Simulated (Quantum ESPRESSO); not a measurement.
**How volume moves the moments of CoTe2 (Mattagamite)**

Aim: follow moments and order energies of CoTe2 (Mattagamite) with volume.

Calculated with Quantum ESPRESSO 7.5; PBE with U = 3.5 eV on Co d (ortho-atomic projectors); plane waves with GBRV 1.5 PBE potentials, no spin-orbit coupling.

Most raw output is cut from this account.

The database entry behind the starting cell is an old determination (1938), so it need not match the best structure at ambient conditions.

## Step 1: The structure

The structure is orthorhombic, space group Pnnm (No. 58). The conventional cell has a = 5.301 Å, b = 6.298 Å, c = 3.882 Å, α = 90.00°, β = 90.00°, γ = 90.00°. Co has 6 Te at 2.55 to 2.60 Å nearest. Te has 3 Co at 2.55 to 2.60 Å and 1 Te at 2.92 Å nearest. Farther neighbours and most contacts between anions are not listed.

The cell comes from the Crystallography Open Database.

## Step 2: Volume 0.92, ferro ++

All lengths scale alike; the factor is that of the volume. Atoms keep their fractional places. Seeded atoms are those given a starting moment.

pw.in reads:

```
&CONTROL
  calculation = 'scf'
  prefix = 'pwscf'
  outdir = './tmp'
  pseudo_dir = './pseudo'
  disk_io = 'nowf'
  tprnfor = .true.
  tstress = .true.
/
&SYSTEM
  ibrav = 0
  celldm(1) = 8
  nat = 6
  ntyp = 2
  ecutwfc = 40
  ecutrho = 280
  nbnd = 42
  occupations = 'smearing'
  smearing = 'fd'
  degauss = 0.00367493
  nspin = 2
  starting_magnetization(1) = 0.1765
  starting_magnetization(2) = 0
/
&ELECTRONS
  conv_thr = 1.2d-08
  electron_maxstep = 150
  mixing_beta = 0.3
/
ATOMIC_SPECIES
Co     58.9332 co_pbe_v1.2.uspp.F.UPF
Te    127.6000 te_pbe_v1.uspp.F.UPF
CELL_PARAMETERS alat
   1.2178560559591    0.0000000000000    0.0000000000000
   0.0000000000000    1.4469076476946    0.0000000000000
   0.0000000000000    0.0000000000000    0.8918538406390
ATOMIC_POSITIONS crystal
Co      0.0000000000    0.0000000000    0.0000000000
Co      0.5000000000    0.5000000000    0.5000000000
Te      0.2200000000    0.3600000000    0.0000000000
Te      0.2800000000    0.8600000000    0.5000000000
Te      0.7800000000    0.6400000000    0.0000000000
Te      0.7200000000    0.1400000000    0.5000000000
K_POINTS automatic
6 6 6 0 0 0
HUBBARD {ortho-atomic}
U Co-3d 3.5000
```

Started as:

```sh
> OMP_NUM_THREADS=1 mpirun -n 2 pw.x -nk 2 -in pw.in > pw.out
```

Run time: 2.9 min. Hardware: 2 MPI ranks of Intel Xeon 6975P-C (Granite Rapids), shared host; peak memory 0.74 GiB; 5.7 min of CPU time.

Spin moment in the atom's sphere by atom:

| atom | spin moment in the atom's sphere (μB) |
| --- | --- |
| Co1 | 1.15 |
| Co2 | 1.15 |
| Te3 | -0.03 |
| Te4 | -0.03 |
| Te5 | -0.03 |
| Te6 | -0.03 |

Numbers from this step:

| Quantity | Value |
| --- | --- |
| smearing term TS | 0.01681 eV |
| pressure | 16.03 GPa |
| magnetization | 2 μB |
| absolute magnetization | 2.852 μB |
| final state | ferromagnetic |

## Step 3: Volume 0.92, antiferro +-

pw.in: that of step 2 with these lines changed.

```diff
@@ -13,6 +13,6 @@
   nat = 6
-  ntyp = 2
+  ntyp = 3
   ecutwfc = 40
   ecutrho = 280
-  nbnd = 42
+  nbnd = 39
   occupations = 'smearing'
@@ -22,3 +22,4 @@
   starting_magnetization(1) = 0.1765
-  starting_magnetization(2) = 0
+  starting_magnetization(2) = -0.1765
+  starting_magnetization(3) = 0
 /
@@ -30,3 +31,4 @@
 ATOMIC_SPECIES
-Co     58.9332 co_pbe_v1.2.uspp.F.UPF
+Co1    58.9332 co_pbe_v1.2.uspp.F.UPF
+Co2    58.9332 co_pbe_v1.2.uspp.F.UPF
 Te    127.6000 te_pbe_v1.uspp.F.UPF
@@ -37,4 +39,4 @@
 ATOMIC_POSITIONS crystal
-Co      0.0000000000    0.0000000000    0.0000000000
-Co      0.5000000000    0.5000000000    0.5000000000
+Co1     0.0000000000    0.0000000000    0.0000000000
+Co2     0.5000000000    0.5000000000    0.5000000000
 Te      0.2200000000    0.3600000000    0.0000000000
@@ -46,2 +48,3 @@
 HUBBARD {ortho-atomic}
-U Co-3d 3.5000
+U Co1-3d 3.5000
+U Co2-3d 3.5000
```

It took 4.1 min on 2 MPI ranks; peak memory 0.8 GiB; 8.1 min of CPU time.

Spin moment in the atom's sphere by atom:

| atom | spin moment in the atom's sphere (μB) |
| --- | --- |
| Co1 | 1.00 |
| Co2 | -1.00 |
| Te3 | 0.01 |
| Te4 | -0.01 |
| Te5 | 0.01 |
| Te6 | -0.01 |

Numbers from this step:

| Property | Result |
| --- | --- |
| smearing term TS | 0.02534 eV |
| pressure | 15.69 GPa |
| magnetization | 0 μB |
| absolute magnetization | 2.435 μB |
| final state | antiferromagnetic |

## Step 4: Volume 0.92, no spin polarisation

pw.in: that of step 3 with these lines changed.

```diff
@@ -13,3 +13,3 @@
   nat = 6
-  ntyp = 3
+  ntyp = 2
   ecutwfc = 40
@@ -20,6 +20,2 @@
   degauss = 0.00367493
-  nspin = 2
-  starting_magnetization(1) = 0.1765
-  starting_magnetization(2) = -0.1765
-  starting_magnetization(3) = 0
 /
@@ -31,4 +27,3 @@
 ATOMIC_SPECIES
-Co1    58.9332 co_pbe_v1.2.uspp.F.UPF
-Co2    58.9332 co_pbe_v1.2.uspp.F.UPF
+Co     58.9332 co_pbe_v1.2.uspp.F.UPF
 Te    127.6000 te_pbe_v1.uspp.F.UPF
@@ -39,4 +34,4 @@
 ATOMIC_POSITIONS crystal
-Co1     0.0000000000    0.0000000000    0.0000000000
-Co2     0.5000000000    0.5000000000    0.5000000000
+Co      0.0000000000    0.0000000000    0.0000000000
+Co      0.5000000000    0.5000000000    0.5000000000
 Te      0.2200000000    0.3600000000    0.0000000000
@@ -48,3 +43,2 @@
 HUBBARD {ortho-atomic}
-U Co1-3d 3.5000
-U Co2-3d 3.5000
+U Co-3d 3.5000
```

Elapsed: 86 s, on 2 MPI ranks; peak memory 0.45 GiB; 2.9 min of CPU time.

Read from the output:

```yaml
smearing_term_ts: 0.04191 eV
pressure: 12.65 GPa
final_state: non-magnetic (no spin polarisation)
```

## Step 5: Volume 1.08, ferro ++

pw.in: that of step 4 with these lines changed.

```diff
@@ -16,3 +16,3 @@
   ecutrho = 280
-  nbnd = 39
+  nbnd = 42
   occupations = 'smearing'
@@ -20,2 +20,5 @@
   degauss = 0.00367493
+  nspin = 2
+  starting_magnetization(1) = 0.1765
+  starting_magnetization(2) = 0
 /
@@ -30,5 +33,5 @@
 CELL_PARAMETERS alat
-   1.2178560559591    0.0000000000000    0.0000000000000
-   0.0000000000000    1.4469076476946    0.0000000000000
-   0.0000000000000    0.0000000000000    0.8918538406390
+   1.2847183759858    0.0000000000000    0.0000000000000
+   0.0000000000000    1.5263452805048    0.0000000000000
+   0.0000000000000    0.0000000000000    0.9408180976377
 ATOMIC_POSITIONS crystal
```

Run time: 3.6 min. Hardware: 2 MPI ranks; peak memory 0.86 GiB.

Read from the output:

- smearing term TS: 0.01868 eV
- pressure: 0.4415 GPa
- magnetization: 2.001 μB
- absolute magnetization: 3.666 μB
- final state: ferromagnetic
- largest moment: 1.395 μB

## Step 6: The series

The runs not shown differ from these in the moved quantity alone.

States, by row:

| volume | ferro ++ | antiferro +- | no spin polarisation |
| --- | --- | --- | --- |
| 0.92 | ferromagnetic | antiferromagnetic | non-magnetic |
| 0.96 | ferromagnetic | antiferromagnetic | non-magnetic |
| 1 | ferromagnetic | antiferromagnetic | non-magnetic |
| 1.04 | ferromagnetic | antiferromagnetic | non-magnetic |
| 1.08 | ferromagnetic | antiferromagnetic | non-magnetic |

Largest site moment against volume:

| volume (factor) | ferro ++ (μB) | antiferro +- (μB) |
| --- | --- | --- |
| 0.9200 | 1.15 | 1.00 |
| 0.9600 | 1.21 | 1.13 |
| 1.0000 | 1.28 | 1.25 |
| 1.0400 | 1.34 | 1.35 |
| 1.0800 | 1.39 | 1.44 |

The energy less that of the parallel start by volume; values in meV a seeded atom:

| volume (factor) | antiferro +- | no spin polarisation |
| --- | --- | --- |
| 0.9200 | 133 | 249 |
| 0.9600 | 137 | 306 |
| 1.0000 | 138 | 366 |
| 1.0400 | 137 | 427 |
| 1.0800 | 134 | 488 |

The energy over the lowest by volume; values in meV an atom:

| volume (factor) | ferro ++ | antiferro +- | no spin polarisation |
| --- | --- | --- | --- |
| 0.9200 | 154 | 198 | 236 |
| 0.9600 | 81.7 | 127 | 184 |
| 1.0000 | 35.5 | 81.6 | 157 |
| 1.0400 | 9.57 | 55.2 | 152 |
| 1.0800 | 0 | 44.6 | 163 |

## Step 7: What came out

- moment, parallel start: 1.15 to 1.39 μB
- states met from these starts: antiferromagnetic and ferromagnetic

What this shows: The moment of the parallel start goes from 1.15 μB at 0.92 to 1.39 μB at 1.08. The net moment of the cell goes from 2 to 2.00 μB. The radius of the spheres follows the nearest distance, so part of the change of the site moments is the spheres'. The largest moment of the start antiferro +- lies between 1.00 and 1.44 μB. The start antiferro +- lies over the parallel one at every finished point, by 133 to 138 meV a seeded atom.

[Logs and program files are shortened in this print: banners, set-up blocks, solver, clock and traceback lines can be left out without a mark of their own.]

[Logs are printed without paths, hosts, clocks, repeated set-up lines and the standing remarks that a program may print on its own settings, such as how far it seeks lower states.]

[Hosts, paths, dates, database ids (printed as entryN), source tags and the programs' standing remarks are cut or masked in the printed files.]

[Where a cell is said to come from a database of computed structures, the database is the Materials Project.]
